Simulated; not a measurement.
# O_F (+1) in a 72-atom cell of MgF2 (P4_2/mnm), part 2 of 2

Aim: the structure, spin and electronic states of O_F in MgF2 (P4_2/mnm) with charge +1. The model is a cell of 72 host atoms with 1 F taken out and 1 O put in.

Plane-wave PAW DFT, PBEsol; relaxation and single points of a defect supercell at fixed charge in a uniform background.

So far: Starting point; Geometry, PBEsol.

## Step 3: Single point on the relaxed structure

Level of this step: plane-wave PAW DFT, PBEsol; single point of a charged defect supercell on the structure relaxed with PBEsol; PAW set soft_1.

Defect states can disperse in a cell of this size, so the energy is taken again at a 2×2×2 shifted mesh, on the relaxed structure. This run also reports how far each state near the gap is spread.

The sampling is now a 2×2×2 shifted mesh.

qp1.point/input.yaml

```yaml
crystal:
  checkpoint: "../qp1.relax_smeared.run"
  host: checkpoint
total_charge: 1
basis:
  ecutwfc: 420
  xc_grid: 2
hamiltonian:
  xc: pbesol
  pseudopotentials: { kind: paw, paw: { folder: soft_1 }, xc_functional: pbe }
kpoints:
  mp_grid: { grid: [2, 2, 2], shift: [0.5, 0.5, 0.5] }
scf:
  occupations: { method: fermi_dirac, width: 0.01 }
  max_iter: 100
output:
  forces: true
  eigenvalues: true
  charged_corrections:
    epsilon: [2.03, 2.03, 2.06]
    static_epsilon: [5.73, 5.73, 4.84]
    defect_position: [0.401731, 0.598269, 0.5]
  eigenstates: { localisation: true }
  populations: true
  band_densities: [{ bands: [v1, v1] }, { bands: [c1, c1] }]
  write_density: true
  write_potential: true
  volumetric_format: npy
checkpoint:
  read: "../qp1.relax_smeared.run"
  write: "../qp1.point.run"
  compress: false
  write_wavefunctions: false
  write_every: 100000
```

On the command line:

```bash
$ dft run input.yaml --threads 4 --pin off --max-ram 15073MiB --backend cpu --events-out ev --progress --plain --runs-dir out
```

Numbers of over 12 decimals in the logs are rounded to 6 here.

The program printed:

```text
[...]
crystal.checkpoint: the structure is that of <dir>, a `relax` run, at its step 4: its result, under pbesol at a charge of 1 e; 72 atoms read, 0 with a starting moment; crystal.structure_sha256 for this input is
[...]
Crystal: 72 atoms, lattice volume = 791.292 Å³
Basis set: ecut = 420 eV, 15483 PW (Γ), exchange–correlation on 128×128×128 points (8 copies of the dense FFT grid, shifted against one another)
Bands: 359, of which v1, the nominal top of the filled ones, is band 287 counted from 1 (286 counted from 0)
Symmetry: 1 space group operations
[...]
k-points: 4 of 8 (time reversal used)
[...]
Stability of the state it starts from, as read at its close in the unpolarized treatment: not read negative (Ritz values of 1 − χ₀K, real part plus size of imaginary part, from 1.2 to 1.5, by its mixing steps under no symmetry)
[...]
iter 1 solved again at ethr=2.09e-5 eV; its pass at ethr=3.10e-3 eV (dr2=1.20e-1 eV) is discarded
[...]
SCF iter  16: F=-84189.103334 eV  HF=-84189.103334 eV  |F-HF|=7.58e-8  |Δ(HF+E_count)|=   3.11e-8  Δρ=3.26e-6  dr2=9.09e-8  ethr=1.74e-11  ⟨swp⟩=12.2  Hψ=10425  notcnv=0
SCF 1 converged in 16 iterations: F = -84189.103334 eV  dr2 = 9.09e-8
[...]
SCF converged after 16 iterations
Free energy (F): -84189.103334 eV
[...]
Internal energy: -84189.091808 eV  (E = F + TS)
E sigma→0 (E₀):  -84189.097571 eV
Entropy (-TS):   -0.011526 eV (-0.160 meV/atom)
Fermi energy:    2.142780 eV
[...]
--- Forces (eV/Å), atoms counted from 1 ---
  atom   1  Mg    -0.00269156     0.00181316    -0.00976602
  atom   2  Mg     0.01085135    -0.00887817     0.00296315
  [... 6 atoms left out ...]
  atom   9  F     -0.00265966     0.00537386     0.00747560
  [... 5 atoms left out ...]
  atom  15  F     -0.00776466    -0.00316605    -0.00431448
  [... 9 atoms left out ...]
  atom  25  Mg     0.00616791     0.00731429    -0.00105055
  [... 2 atoms left out ...]
  atom  28  O     -0.00223977     0.00312865     0.00029354
  [... 4 atoms left out ...]
  atom  33  F      0.00959606     0.00535145     0.00198478
  [... 14 atoms left out ...]
  atom  48  F      0.00042537     0.00003215     0.00185775
  [... 13 atoms left out ...]
  atom  62  Mg     0.02801817    -0.00390859     0.00420204
  [... 2 atoms left out ...]
  atom  65  F     -0.00126834     0.01017224     0.00976189
  [... 2 atoms left out ...]
  atom  68  Mg    -0.00235937    -0.02612080    -0.00751815
  [... 2 atoms left out ...]
  atom  71  F     -0.00112405     0.00623744    -0.00897805
  [... 1 atom left out ...]
  max |Σ_I F_I| component: 7.30e-5 eV/Å
[...]
F Makov-Payne    = n/a  (the rows are of the electrons' constant alone; dft place-levels tells what screens the charge)
[...]
--- Band table (eV) ---
[...]
[... further k-points left out ...]
--- Löwdin populations: 72 sites ---
  site symbol       q [e]
     0     Mg      8.3414
     1     Mg      8.3415
  [... 6 atoms left out ...]
     8      F      7.7327
  [... 5 atoms left out ...]
    14      F      7.7300
  [... 9 atoms left out ...]
    24     Mg      8.3509
  [... 2 atoms left out ...]
    27      O      6.6462
  [... 4 atoms left out ...]
    32      F      7.7311
  [... 14 atoms left out ...]
    47      F      7.7584
  [... 13 atoms left out ...]
    61     Mg      8.3503
  [... 2 atoms left out ...]
    64      F      7.7308
  [... 2 atoms left out ...]
    67     Mg      8.3503
  [... 2 atoms left out ...]
    70      F      7.7329
  [... 1 atom left out ...]
  spilling = 0.004165 (of n_electrons = 574.000000)
--- Band densities, each state counted as filled ---
  window                                       electrons  max residual (eV)  cut levels
  bands: [v1, v1]                               2.000000            7.6e-10           0
  bands: [c1, c1]                               2.000000             8.7e-9           0
```

Run time: 90 s. Hardware: 4 threads of Intel Xeon Platinum 8375C at 2.90GHz (Ice Lake), shared host; peak memory 4.9 GiB.

The column dr2 measures how far the density is from self-consistency, as an energy; F and HF (Harris–Foulkes) agree once it is small.

Under PBEsol at a 2×2×2 shifted mesh the largest force component on this structure is 0.03 eV/Å.

From eigenstates.tsv, first k-point; energies on the run's zero. The participation number counts the atoms that a state is spread over, of 72; bands count from 0.

```
spin  band  energy (eV)  occupation  participation  largest share on  share
both   281        1.857        2.00           26.4               F72   0.07
both   282        1.862        2.00           28.8               F39   0.05
both   283        1.879        2.00           28.6               F51   0.07
both   284        2.025        2.00           14.0               O28   0.24
both   285        2.063        2.00            4.5               O28   0.46
both   286        2.118        1.84            2.3               O28   0.66
both   287        2.169        0.14            3.8               O28   0.50
both   288        9.732        0.00           70.8               F30   0.02
both   289       10.930        0.00           59.7               F30   0.03
both   290       10.977        0.00           56.9               F60   0.03
both   291       11.059        0.00           63.5               F72   0.03
```

Löwdin populations of the atoms near the centre, and their excess over far atoms of the same element, which can also hold differences between inequivalent host sites (the log counts sites from 0):

| atom | distance from the centre (Å) | electrons | excess |
| --- | --- | --- | --- |
| O28 | 0.05 | 6.646 | - |
| Mg68 | 2.06 | 8.350 | 0.009 |
| Mg62 | 2.06 | 8.350 | 0.009 |
| Mg25 | 2.09 | 8.351 | 0.009 |
| F48 | 2.60 | 7.758 | -0.007 |
| F65 | 2.79 | 7.731 | -0.035 |
| F15 | 2.79 | 7.730 | -0.036 |
| F71 | 2.79 | 7.733 | -0.033 |

Valence density in the ab plane at fractional z = 0.500, through the centre, with atoms of Mg and F and O within 0.45 Å of it. It is the smooth field of the valence electrons, not physical close to the nuclei.

Ten steps, logarithmic in the rise over the least value, from '0' (0 e/Å³) to '9' (25 e/Å³), each cell a mean:
```
13442000000001344200000000
26874100000002577410000000
26874100000002587410000000
13542111000001355311000000
01111576100000111147620000
00002898300000000179940000
00001686211000000158831100
00000132233210000013312331
10000001356531000000025763
10000001357631000000036874
10000000245531000000024653
01110000012210111000002221
13442000000001344200000000
25774100000002577410000000
26874100000002587510000000
14553110000001355311000000
01221465100000122146620000
00001798400000000179940000
00001698311000000168831100
00000243123310000013312331
10000001257631000000025763
10000000368741000000036874
10000000246531000000024653
01110000012210111000001221
```
Columns run along a (9.3 Å), rows up along b (9.3 Å). Atoms in or near the plane, at fractional coordinates: Mg at (0.25, 0.25), F at (0.40, 0.10), F at (0.10, 0.40), Mg at (0.24, 0.76), O at (0.40, 0.60), F at (0.09, 0.90), Mg at (0.75, 0.25), F at (0.90, 0.10), F at (0.60, 0.40), Mg at (0.75, 0.75), F at (0.90, 0.60), F at (0.60, 0.90).

Electrostatic potential energy in the ab plane at fractional z = 0.500, through the centre, with atoms of Mg and F and O within 0.45 Å of it. With pseudopotentials it is smooth inside the atoms' cores, unlike the true potential.

Ten even steps from '0' (-57 eV) to '9' (11 eV), each cell a mean:
```
98679999999999867999999999
84237999999999523699999999
94236999999999522699999999
98668767899999856887789999
99997202689999999841268999
99986000589999999710038999
99997201689999999730058999
99998757887799999875688789
99999989842379999998885348
99999999731379999999984226
99999999854589999999996458
99999999998999999999999899
98679999999999867999999999
95237999999999523799999999
94226999999999522699999999
97558878899999855887789999
99998413789999999851268999
99996000489999999710048999
99997100589999999720058999
99998645888899999874588889
99999988853489999998885348
99999999842269999999984226
99999999963589999999996448
99999999999999999999999999
```
Columns run along a (9.3 Å; values clipped at the 3rd and 97th percentile), rows up along b (9.3 Å). Atoms in or near the plane, at fractional coordinates: Mg at (0.25, 0.25), F at (0.40, 0.10), F at (0.10, 0.40), Mg at (0.24, 0.76), O at (0.40, 0.60), F at (0.09, 0.90), Mg at (0.75, 0.25), F at (0.90, 0.10), F at (0.60, 0.40), Mg at (0.75, 0.75), F at (0.90, 0.60), F at (0.60, 0.90).

From the caveats of place-levels on the PBEsol run of this state at a 2×2×2 shifted mesh, each cut to its opening words:

- charge +1: its displacements don't fall off away from the defect: farther atoms stand 0.018 Å off the host's places

## Step 4: What came out

```
charge                                                                 : +1
total moment                                                           : none, the run has no spin polarisation
energy over the lowest state of this charge, uncorrected               : 0.90 eV
energy gained in the first finished relaxation of this state as set up : 0.81 eV, from the randomly displaced start
largest displacement from the ideal sites                              : 0.09 Å
neighbours of O28                                                      : Mg 2.04, Mg 2.09, Mg 2.09, F 2.65, F 2.78, F 2.78, F 2.78, F 2.79, F 2.81, F 2.81, F 2.81, F 2.82 Å
correction by place-levels, image charge and alignment (PBEsol)        : 0.29 eV
move of O28 off its site                                               : 0.05 Å
states at the filling edge                                             : filled in part
```

In words: At charge +1 the cell relaxes by 0.81 eV from its start (a figure that depends in part on that start) in its first finished relaxation; after the last one (PBEsol) atoms stand up to 0.09 Å from the ideal sites. place-levels (PBEsol) holds charge +1 at 2 μB (lowest) and 0 μB (0.80 eV over the lowest), and puts (+1/0) at 0.06 eV above the valence top, with a gap of 6.89 eV. Another run of this charge, with another spin or start, lies 0.90 eV lower under PBEsol at a 2×2×2 shifted mesh, so this is not the ground state. The energy fell by 0.812 eV from the randomly displaced start; against the sites as typed, Mg25 ends farthest off, by 0.09 Å, once the mean shift is taken out. Under PBEsol at a 2×2×2 shifted mesh, some levels at the filling edge are filled in part, under a smearing of 0.01 eV. Fixed occupations did not converge here, and a width of 0.01 eV did. What this leaves open: PBEsol makes the gap too small and tends to spread out bound carriers.

[Logs are printed without paths, hosts, clocks, repeated set-up lines and the standing remarks that a program may print on its own settings, such as how far it seeks lower states.]

[Hosts, paths, dates, database ids (printed as entryN), source tags and the programs' standing remarks are cut or masked in the printed files.]

[A defect's name tells the site on which it was built; relaxed atoms can leave that site.]

[For some hosts the program warned that the k-mesh of the response run may be too coarse for force constants and the static dielectric constant; such warnings are not shown here.]
